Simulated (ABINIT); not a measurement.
CsPbCl3 (Pm-3m), treated twice.

```cif
data_structure
_symmetry_space_group_name_H-M 'P 1'
_symmetry_Int_Tables_number 1
_cell_length_a 5.6050
_cell_length_b 5.6050
_cell_length_c 5.6050
_cell_angle_alpha 90.000
_cell_angle_beta 90.000
_cell_angle_gamma 90.000
_cell_volume 176.09
loop_
_atom_site_label
_atom_site_type_symbol
_atom_site_fract_x
_atom_site_fract_y
_atom_site_fract_z
_atom_site_occupancy
Cs1 Cs 0.00000 0.00000 0.00000 1
Pb2 Pb 0.50000 0.50000 0.50000 1
Cl3 Cl 0.50000 0.50000 0.00000 1
Cl4 Cl 0.00000 0.50000 0.50000 1
Cl5 Cl 0.50000 0.00000 0.50000 1
```

The cell and positions come from the Crystallography Open Database and are kept as given unless a step says otherwise. Spin-orbit coupling is left out unless a run names it.

The first (ABINIT, G0W0 on PBE, norm-conserving files, 2×2×2 mesh, 240 bands, screening to 130.6 eV, Godby-Needs plasmon pole) moved the gap on the mesh from 1.93 eV to 3.21 eV.

What gap does the second give (ABINIT, evGW on PBE, norm-conserving files, 2×2×2 mesh, 240 bands, screening to 130.6 eV, Godby-Needs plasmon pole, carried to self-consistency)?

3.81 eV, that is +0.60 eV from the first. Updating W too weakens the screening and widens the gap further.

The 2×2×2 mesh is coarse for this cell, which bears on the long-range parts of exchange and screening.

Where an edge is built on 6p states of lead, bismuth or thallium, scalar-relativistic gaps usually stand too wide, by a few tenths to over one eV.

Measured cost of this study's runs, whether or not they are used above (ABINIT, PBE, CsPbCl3, 5 atoms, cutoff 32 Ha), all on 4 MPI ranks of Arm Neoverse V1, shared host:

| run | k-mesh | bands | screening cutoff | frequencies | runs | wall time |
| --- | --- | --- | --- | --- | --- | --- |
| SCF | 4×4×4 | – | – | – | 1 | 53 s |
| states at fixed density | 2×2×2 | 264 | – | – | 1 | 2.8 min |
| screening | 2×2×2 | 240 | 4.8 Ha | plasmon pole | 1 | 1.7 min |
| G0W0 self-energy | 2×2×2 | 240 | 4.8 Ha | plasmon pole | 1 | 62 s |
| screening, one cycle | 2×2×2 | 240 | 4.8 Ha | plasmon pole | 6 | 42 to 64 s each |
| evGW self-energy, one cycle | 2×2×2 | 240 | 4.8 Ha | plasmon pole | 3 | 18 min each |

Each time is that of one step. Some steps read the files of earlier runs, which need not all be listed here.

[Paths, hosts, dates, memory and timing lines, banners, echoed tables and standing remarks are left out of the program output.]

[Logs are printed without paths, hosts, clocks, repeated set-up lines and the standing remarks that a program may print on its own settings, such as how far it seeks lower states.]

[Runs of the session that timed out or met a known fault of the program may be left out.]

[Hosts, paths, dates, database ids (printed as entryN), source tags and the programs' standing remarks are cut or masked in the printed files.]

[G0W0 gaps are taken among the corrected bands and points alone; a level outside them can change the order at an edge.]

[Where the unnamed code stands beside ABINIT at settings called matched, ABINIT's density can come from a denser mesh and the files from another edition; pairs whose starting gaps differed by over 0.03 eV were left out, so agreement reads better than it is.]
